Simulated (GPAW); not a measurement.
# RbBH4: convergence and level of theory in optics

Aim: to see which settings the spectrum of RbBH4 depends on, and what each costs.

Calculated with GPAW 26.7.0; DFT, LDA, plane-wave PAW (GPAW data sets), scalar-relativistic, RPA, optical limit.

### 1. Set-up

It takes space group C222 (No. 21, orthorhombic). The conventional cell has a = 5.134 Å, b = 5.368 Å, c = 3.910 Å, α = 90.00°, β = 90.00°, γ = 90.00°. Nearest to Rb lie 8 H at 2.42 to 2.49 Å and 4 B at 3.23 Å. Nearest to B lie 8 H at 1.12 to 2.90 Å and 4 Rb at 3.23 Å. H has 1 B at 1.12 Å and 4 H at 1.79 to 1.92 Å and 2 Rb at 2.42 to 2.49 Å nearest. Farther neighbours are not listed.

Coordinates:

```cif
data_structure
_symmetry_space_group_name_H-M 'P 1'
_symmetry_Int_Tables_number 1
_cell_length_a 3.7140
_cell_length_b 3.7140
_cell_length_c 3.9098
_cell_angle_alpha 90.000
_cell_angle_beta 90.000
_cell_angle_gamma 92.548
_cell_volume 53.88
loop_
_atom_site_label
_atom_site_type_symbol
_atom_site_fract_x
_atom_site_fract_y
_atom_site_fract_z
_atom_site_occupancy
Rb1 Rb 0.00000 0.00000 0.00000 1
B2 B 0.50000 0.50000 0.50000 1
H3 H 0.50100 0.74100 0.32700 1
H4 H 0.49900 0.25900 0.32700 1
H5 H 0.25900 0.49900 0.67300 1
H6 H 0.74100 0.50100 0.67300 1
```

### 2. Ground state

The self-consistent density comes first; it also tells whether there is a gap, which decides the occupations and the need for a Drude term.

This step: DFT, LDA, plane-wave PAW (GPAW data sets), scalar-relativistic, ground state (GPAW 26.7.0).

Input file gs.py:

```python
from ase import Atoms
from ase.dft.bandgap import bandgap
from gpaw import GPAW, PW, FermiDirac

atoms = Atoms(['Rb', 'B', 'H', 'H', 'H', 'H'],
              cell=[[2.567150000000, -2.683950000000, 0.000000000000],
                    [2.567150000000, 2.683950000000, 0.000000000000],
                    [0.000000000000, 0.000000000000, 3.909800000000]],
              scaled_positions=[[0.000000000000, 0.000000000000, 0.000000000000],
                                [0.500000000000, 0.500000000000, 0.500000000000],
                                [0.501000000000, 0.741000000000, 0.327000000000],
                                [0.499000000000, 0.259000000000, 0.327000000000],
                                [0.259000000000, 0.499000000000, 0.673000000000],
                                [0.741000000000, 0.501000000000, 0.673000000000]],
              pbc=[True, True, True])
atoms.calc = GPAW(mode=PW(450), xc='LDA', kpts={'size': (6, 6, 6), 'gamma': True},
                  occupations=FermiDirac(0.05), maxiter=150, txt='gs.txt')
print('energy (eV)', atoms.get_potential_energy())
print('Fermi level (eV)', atoms.calc.get_fermi_level())
print('valence electrons', atoms.calc.get_number_of_electrons())
print('gap (eV)', bandgap(atoms.calc, output=None)[0])
print('direct gap (eV)', bandgap(atoms.calc, direct=True, output=None)[0])
atoms.calc.write('gs.gpw')
```

On the command line:

```
OMP_NUM_THREADS=1 python gs.py
```

Numbers of over 12 decimals in the logs are rounded to 6 here.

The log of the run:

```text
__  _  _
 | _ |_)|_||  |
 |__||  | ||/\| - 26.7.0

Versions:
  Python: 3.12.14
  ASE:    3.29.0
  Numpy:  2.5.5
  Scipy:  1.18.1
  Libxc:  7.0.0

Input parameters:
  mode=PW(ecut=450.000000),
  kpts=MonkhorstPack(size=(6, 6, 6), gamma=True),
  maxiter=150,
  occupations=Occupations(name='fermi-dirac', width=0.05, fixmagmom=False),
  xc=XC(name='LDA')

Diagonalizing LCAO Hamiltonian
Converting LCAO to pw mode

[...]
|         11 |        11.415 |     0.000 |
|         12 |        11.705 |     0.000 |

Gap: 4.893 eV
Transition (v -> c):
  (s=0, k=0, n=7, [0.00, 0.00, 0.00]) -> (s=0, k=39, n=8, [0.50, 0.00, 0.50])
Direct/indirect transitions are different
Direct gap: 5.048 eV
Transition at: (s=0, k=39, n=7, [0.50, 0.00, 0.50])

--- standard output ---
energy (eV) -23.497013
Fermi level (eV) 2.774162
valence electrons 16.0
gap (eV) 4.892951
direct gap (eV) 5.048040
[key lines of the parts left out:]
Converged in 8 steps
Free energy:     -23.497013
dipole moment: (-19.523179, 0.000000, -14.867017)  # |e|*Ang
```

It took 11 s on 1 thread of Intel Xeon Platinum 8488C (Sapphire Rapids), shared host; peak memory 0.16 GiB.

Numbers from this step:

```
energy                 : -23.50 eV
Fermi energy           : 2.774 eV
gap on the k-mesh      : 4.893 eV
direct gap on the mesh : 5.048 eV
electrons              : 16
```

There is a gap, 4.89 eV on this mesh (points off the mesh can give less), so no carriers' term is needed.

### 3. Bands for the response

The response needs many more empty bands than the density does.

This step: DFT, LDA, plane-wave PAW (GPAW data sets), scalar-relativistic, bands at fixed density (GPAW 26.7.0).

Input file nscf.py:

```python
from ase.dft.bandgap import bandgap
from gpaw import GPAW, FermiDirac

calc = GPAW('gs.gpw').fixed_density(kpts={'size': (8, 8, 8), 'gamma': True}, nbands=34, convergence={'bands': 28},
                                    occupations=FermiDirac(0.001), txt='nscf.txt')
print('gap (eV)', bandgap(calc, output=None)[0])
print('direct gap (eV)', bandgap(calc, direct=True, output=None)[0])
print('top band over the Fermi level (eV)', min(calc.get_eigenvalues(kpt=k)[27] for k in range(len(calc.get_ibz_k_points()))) - calc.get_fermi_level())
calc.write('full.gpw', mode='all')
```

On the command line:

```
OMP_NUM_THREADS=1 python nscf.py
```

The log of the run:

```text
Diagonalizing LCAO Hamiltonian
Converting LCAO to pw mode
convergence criteria:
- Maximum integral of absolute [eigenst]ate change: 4e-08 eV^2 / valence electron
maximum number of iterations: 150

SCF iterations
|iter     |      energy | eigst |  dens |
|iter:   1||             | +3.08 |       |
|iter:   2||             | +1.46 |       |
|iter:   3||             | -0.50 |       |
[...]
|iter:   7||             | -6.32 |       |
|iter:   8||             | -7.27 |       |
|iter:   9||             | -7.85c|       |
SCF steps: 9
  __  _  _
 | _ |_)|_||  |
 |__||  | ||/\| - 26.7.0

Versions:
  Python: 3.12.14
  ASE:    3.29.0
  Numpy:  2.5.5
  Scipy:  1.18.1
  Libxc:  7.0.0

Input parameters:
  mode=PW(ecut=450.000000),
  convergence={'bands': 28},
  gpts=array([20, 20, 20]),
  kpts=MonkhorstPack(size=(8, 8, 8), gamma=True),
  maxiter=150,
  nbands=34,
  occupations=Occupations(name='fermi-dirac', width=0.001, fixmagmom=False),
  parallel={},
  xc=XC(name='LDA')

--- standard output ---
gap (eV) 4.892951
direct gap (eV) 5.043048
top band over the Fermi level (eV) 21.926927
```

The job ended after 44 s (1 thread; peak memory 0.24 GiB).

Numbers from this step:

* direct gap on the mesh: 5.043 eV

### 4. Dielectric function, RPA

Local fields let the induced charge screen the field inside the cell, which as a rule lowers ε, most along directions where the density is uneven.

This step: DFT, LDA, plane-wave PAW (GPAW data sets), scalar-relativistic, RPA, optical limit (GPAW 26.7.0).

Input file df.py:

```python
from gpaw.response.df import DielectricFunction

df = DielectricFunction('full.gpw', frequencies={'type': 'nonlinear', 'domega0': 0.03, 'omega2': 8},
                        ecut=50,
                        eta=0.1,
                        nbands=28,
                        txt='df.txt')
for direction in ['x', 'y', 'z']:
    df.get_dielectric_function(xc='RPA', direction=direction, filename=f'df_{direction}.csv')
```

On the command line:

```
OMP_NUM_THREADS=1 python df.py
```

The log of the run:

```text
Using integrator: PointIntegrator
NonLinearFrequencyDescriptor(from 0.000 to 52.646 eV, 472 points)
Nonperiodic BCs:  [False False False]
Using integrator: PointIntegrator
NonLinearFrequencyDescriptor(from 0.000 to 52.646 eV, 472 points)
Nonperiodic BCs:  [False False False]

Calculating chi0 body with:
    Ground state adapter containing:
    Number of spins: 1
    Number of kpoints: 512
    Number of irreducible kpoints: 105
    Number of completely occupied states: 8
    Number of partially occupied states: 8

    Linear response parametrization:
    q_c: [0.0, 0.0, 0.0]
[...]
Calculating chi0 optical extensions with:
    Ground state adapter containing:
    Number of spins: 1
    Number of kpoints: 512
    Number of irreducible kpoints: 105
    Number of completely occupied states: 8
    Number of partially occupied states: 8

    Linear response parametrization:
    Number of frequency points: 472
    Planewave cutoff: 50.0
    Number of bands: 28
    Number of planewaves: 33
    Broadening (eta): 0.1
Integrating chi0 head and wings.

Symmetries of q_c:
    Direct symmetries (Uq -> q): 4
    Indirect symmetries (TUq -> q): 4
In total 8 allowed symmetries.

105 groups of equivalent kpoints. 79.4921875% reduction.

Integral kind: spectral function wings
```

Elapsed: 8.1 s, on 1 thread; peak memory 0.23 GiB.

Read-outs, printed or worked out from the files:

```
electronic dielectric constant ε∞, mean over x, y and z (by symmetry where fewer were run) : 2.892
main peak of Im epsilon, first axis                                                        : 10.35 eV
```

The Im ε has structure finer than the step of the table below, so its rows give means over 0.5 eV, whole bins alone (the curve runs from 0 to 19.9 eV). Peaks (eV: height): E ∥ x 8.52: 4.18, 10.38: 4.60, 14.49: 1.99; E ∥ y 8.77: 5.03, 10.38: 4.28, 14.59: 2.14; E ∥ z 9.48: 6.01, 15.25: 2.46.

Values under the direct gap are tails of Lorentzian lines. Table of Im ε by photon energy; means over each step:

```tsv
photon energy (eV)	E ∥ x	E ∥ y	E ∥ z
0.5	0.00187	0.00187	0.00160
1.0	0.00381	0.00382	0.00325
1.5	0.00593	0.00595	0.00502
2.0	0.00833	0.00837	0.00698
2.5	0.0112	0.0113	0.00923
3.0	0.0148	0.0150	0.0119
3.5	0.0196	0.0200	0.0152
4.0	0.0269	0.0280	0.0196
4.5	0.0402	0.0456	0.0255
5.0	0.0984	0.170	0.0348
5.5	0.399	0.432	0.0552
6.0	0.697	0.636	0.129
6.5	0.878	0.768	0.329
7.0	0.956	0.858	0.879
7.5	1.35	1.30	1.34
8.0	2.91	2.94	1.59
8.5	3.84	4.46	3.07
9.0	3.64	4.29	4.93
9.5	3.78	3.50	5.64
10.0	4.18	4.02	4.65
10.5	4.28	4.01	4.64
11.0	3.42	2.95	3.08
11.5	3.11	2.51	2.44
12.0	2.46	2.07	1.62
12.5	1.72	1.55	1.30
13.0	1.41	1.37	1.49
13.5	1.39	1.52	1.28
14.0	1.58	1.62	1.20
14.5	1.93	2.00	1.65
15.0	1.74	1.91	2.13
15.5	1.69	1.83	2.05
16.0	1.85	1.95	1.68
16.5	1.90	1.94	1.70
17.0	1.77	1.73	1.60
17.5	1.40	1.36	1.25
18.0	1.06	1.07	1.28
18.5	1.06	1.13	1.12
19.0	1.08	1.11	1.03
19.5	1.08	1.04	1.10
```

### 5. Broadening, 0.5 eV

The broadening is typed; it stands in for lifetimes and for the finite mesh, and it sets peak heights.

Input file df.py:

```python
from gpaw.response.df import DielectricFunction

df = DielectricFunction('full.gpw', frequencies={'type': 'nonlinear', 'domega0': 0.03, 'omega2': 8},
                        ecut=50,
                        eta=0.5,
                        nbands=28,
                        txt='df.txt')
for direction in ['x']:
    df.get_dielectric_function(xc='RPA', direction=direction, filename=f'df_{direction}.csv')
```

On the command line:

```
OMP_NUM_THREADS=1 python df.py
```

The log of the run:

```text
Using integrator: PointIntegrator
NonLinearFrequencyDescriptor(from 0.000 to 52.646 eV, 472 points)
Nonperiodic BCs:  [False False False]
Using integrator: PointIntegrator
NonLinearFrequencyDescriptor(from 0.000 to 52.646 eV, 472 points)
Nonperiodic BCs:  [False False False]

Calculating chi0 body with:
    Ground state adapter containing:
    Number of spins: 1
    Number of kpoints: 512
    Number of irreducible kpoints: 105
    Number of completely occupied states: 8
    Number of partially occupied states: 8

    Linear response parametrization:
    q_c: [0.0, 0.0, 0.0]
[...]
Calculating chi0 optical extensions with:
    Ground state adapter containing:
    Number of spins: 1
    Number of kpoints: 512
    Number of irreducible kpoints: 105
    Number of completely occupied states: 8
    Number of partially occupied states: 8

    Linear response parametrization:
    Number of frequency points: 472
    Planewave cutoff: 50.0
    Number of bands: 28
    Number of planewaves: 33
    Broadening (eta): 0.5
Integrating chi0 head and wings.

Symmetries of q_c:
    Direct symmetries (Uq -> q): 4
    Indirect symmetries (TUq -> q): 4
In total 8 allowed symmetries.

105 groups of equivalent kpoints. 79.4921875% reduction.

Integral kind: spectral function wings
```

Run time: 7.2 s. Hardware: 1 thread; peak memory 0.23 GiB.

Numbers from this step:

* electronic dielectric constant ε∞ along x: 2.923
* main peak of Im epsilon, first axis: 10.22 eV

The Im ε has structure finer than the step of the table below, so its rows give means over 0.5 eV, whole bins alone (the curve runs from 0 to 19.9 eV). Peaks (eV: height): base run 8.52: 4.18, 10.38: 4.60, 14.49: 1.99; broadening, 0.5 eV 10.24: 3.67.

The runs together. Im ε against photon energy; means over each step:

```tsv
photon energy (eV)	base run	broadening, 0.5 eV
0.5	0.00187	0.00926
1.0	0.00381	0.0189
1.5	0.00593	0.0294
2.0	0.00833	0.0413
2.5	0.0112	0.0554
3.0	0.0148	0.0730
3.5	0.0196	0.0964
4.0	0.0269	0.130
4.5	0.0402	0.187
5.0	0.0984	0.302
5.5	0.399	0.503
6.0	0.697	0.742
6.5	0.878	0.970
7.0	0.956	1.22
7.5	1.35	1.70
8.0	2.91	2.48
8.5	3.84	3.07
9.0	3.64	3.30
9.5	3.78	3.45
10.0	4.18	3.62
10.5	4.28	3.57
11.0	3.42	3.20
11.5	3.11	2.81
12.0	2.46	2.36
12.5	1.72	1.92
13.0	1.41	1.65
13.5	1.39	1.57
14.0	1.58	1.64
14.5	1.93	1.74
15.0	1.74	1.71
15.5	1.69	1.70
16.0	1.85	1.72
16.5	1.90	1.71
17.0	1.77	1.60
17.5	1.40	1.39
18.0	1.06	1.20
18.5	1.06	1.12
19.0	1.08	1.10
19.5	1.08	1.08
```

ε∞ along x hardly moves (2.927 to 2.923) and the main peak goes from 10.3 to 10.2 eV, at about the same cost with the bands' step included (this step alone took 7.2 s, against 8.1 s). The two runs hold different numbers of directions, so their times don't compare closely.

### 6. Long-range kernel, α = 0.8 with scissors of 1 eV

The long-range kernel −α/q² adds an attraction of electron and hole with one typed parameter; it suits continuum excitons, not bound series.

This step: DFT, LDA, plane-wave PAW (GPAW data sets), scalar-relativistic, linear-response TDDFT with the long-range kernel, α = 0.8, optical limit (GPAW 26.7.0).

Input file df.py:

```python
from gpaw.response.df import DielectricFunction

df = DielectricFunction('full.gpw', frequencies={'type': 'nonlinear', 'domega0': 0.03, 'omega2': 8},
                        ecut=50,
                        eta=0.1,
                        nbands=28,
                        eshift=1,
                        txt='df.txt')
for direction in ['x']:
    df.get_dielectric_function(xc='LR0.8', direction=direction, filename=f'df_{direction}.csv')
```

On the command line:

```
OMP_NUM_THREADS=1 python df.py
```

The log of the run:

```text
Using integrator: PointIntegrator
NonLinearFrequencyDescriptor(from 0.000 to 52.646 eV, 472 points)
Nonperiodic BCs:  [False False False]
Using integrator: PointIntegrator
NonLinearFrequencyDescriptor(from 0.000 to 52.646 eV, 472 points)
Nonperiodic BCs:  [False False False]

Calculating chi0 body with:
    Ground state adapter containing:
    Number of spins: 1
    Number of kpoints: 512
    Number of irreducible kpoints: 105
    Number of completely occupied states: 8
    Number of partially occupied states: 8

    Linear response parametrization:
    q_c: [0.0, 0.0, 0.0]
[...]
Calculating chi0 optical extensions with:
    Ground state adapter containing:
    Number of spins: 1
    Number of kpoints: 512
    Number of irreducible kpoints: 105
    Number of completely occupied states: 8
    Number of partially occupied states: 8

    Linear response parametrization:
    Number of frequency points: 472
    Planewave cutoff: 50.0
    Number of bands: 28
    Number of planewaves: 33
    Broadening (eta): 0.1
Integrating chi0 head and wings.

Symmetries of q_c:
    Direct symmetries (Uq -> q): 4
    Indirect symmetries (TUq -> q): 4
In total 8 allowed symmetries.

105 groups of equivalent kpoints. 79.4921875% reduction.

Integral kind: spectral function wings
```

Run time: 7.4 s. Hardware: 1 thread; peak memory 0.23 GiB.

Numbers from this step:

* electronic dielectric constant ε∞ along x: 3.010
* main peak of Im epsilon, first axis: 9.435 eV

The Im ε has structure finer than the step of the table below, so its rows give means over 1 eV, whole bins alone (the curve runs from 0 to 19.9 eV). Peaks (eV: height): base run 8.5: 4.18, 10.4: 4.60, 14.5: 1.99; long-range kernel, α = 0.8 with scissors of 1 eV 9.4: 5.97.

The runs together. Im ε against photon energy; means over each step:

```tsv
photon energy (eV)	base run	long-range kernel, α = 0.8 with scissors of 1 eV
1	0.00383	0.00356
2	0.00839	0.00765
3	0.0149	0.0131
4	0.0276	0.0216
5	0.150	0.0395
6	0.666	0.227
7	1.01	1.03
8	2.76	1.64
9	3.74	4.62
10	4.19	4.73
11	3.55	4.59
12	2.42	3.21
13	1.45	2.09
14	1.62	1.35
15	1.76	1.64
16	1.82	1.70
17	1.73	1.75
18	1.13	1.56
19	1.09	1.02
```

ε∞ along x goes from 2.93 to 3.01 and the main peak, at 10.3 eV before, now lies at 9.43 eV, at about the same cost with the bands' step included (this step alone took 7.4 s, against 8.1 s). Kernel and scissors change together here, so their effects are mixed. The two runs hold different numbers of directions, so their times don't compare closely.

### 7. One more variant

In this try the input is made faulty on purpose, to show what that does.

This step: DFT, LDA, plane-wave PAW (GPAW data sets), scalar-relativistic, RPA, optical limit (GPAW 26.7.0).

Input file df.py:

```python
from gpaw.response.df import DielectricFunction

df = DielectricFunction('full.gpw', frequencies={'type': 'nonlinear', 'domega0': 0.03, 'omega2': 8},
                        ecut=50,
                        eta=0.1,
                        nbands=88,
                        txt='df.txt')
for direction in ['x']:
    df.get_dielectric_function(xc='RPA', direction=direction, filename=f'df_{direction}.csv')
```

On the command line:

```
OMP_NUM_THREADS=1 python df.py
```

The log of the run:

```text

--- standard output ---
[traceback left out]
AssertionError: (88, 34)
```

Run time: 1.6 s. Hardware: 1 thread; peak memory 0.12 GiB.

The run ended with an error.

The fault put into the input: more bands than the ground-state file holds.

The cure is to go back to the base run's input.

(Part 1 of 2 ends here.)

[Machine, clock and banner lines and Python warnings are left out of the logs.]

[Logs are printed without paths, hosts, clocks, repeated set-up lines and the standing remarks that a program may print on its own settings, such as how far it seeks lower states.]

[Hosts, paths, dates, database ids (printed as entryN), source tags and the programs' standing remarks are cut or masked in the printed files.]
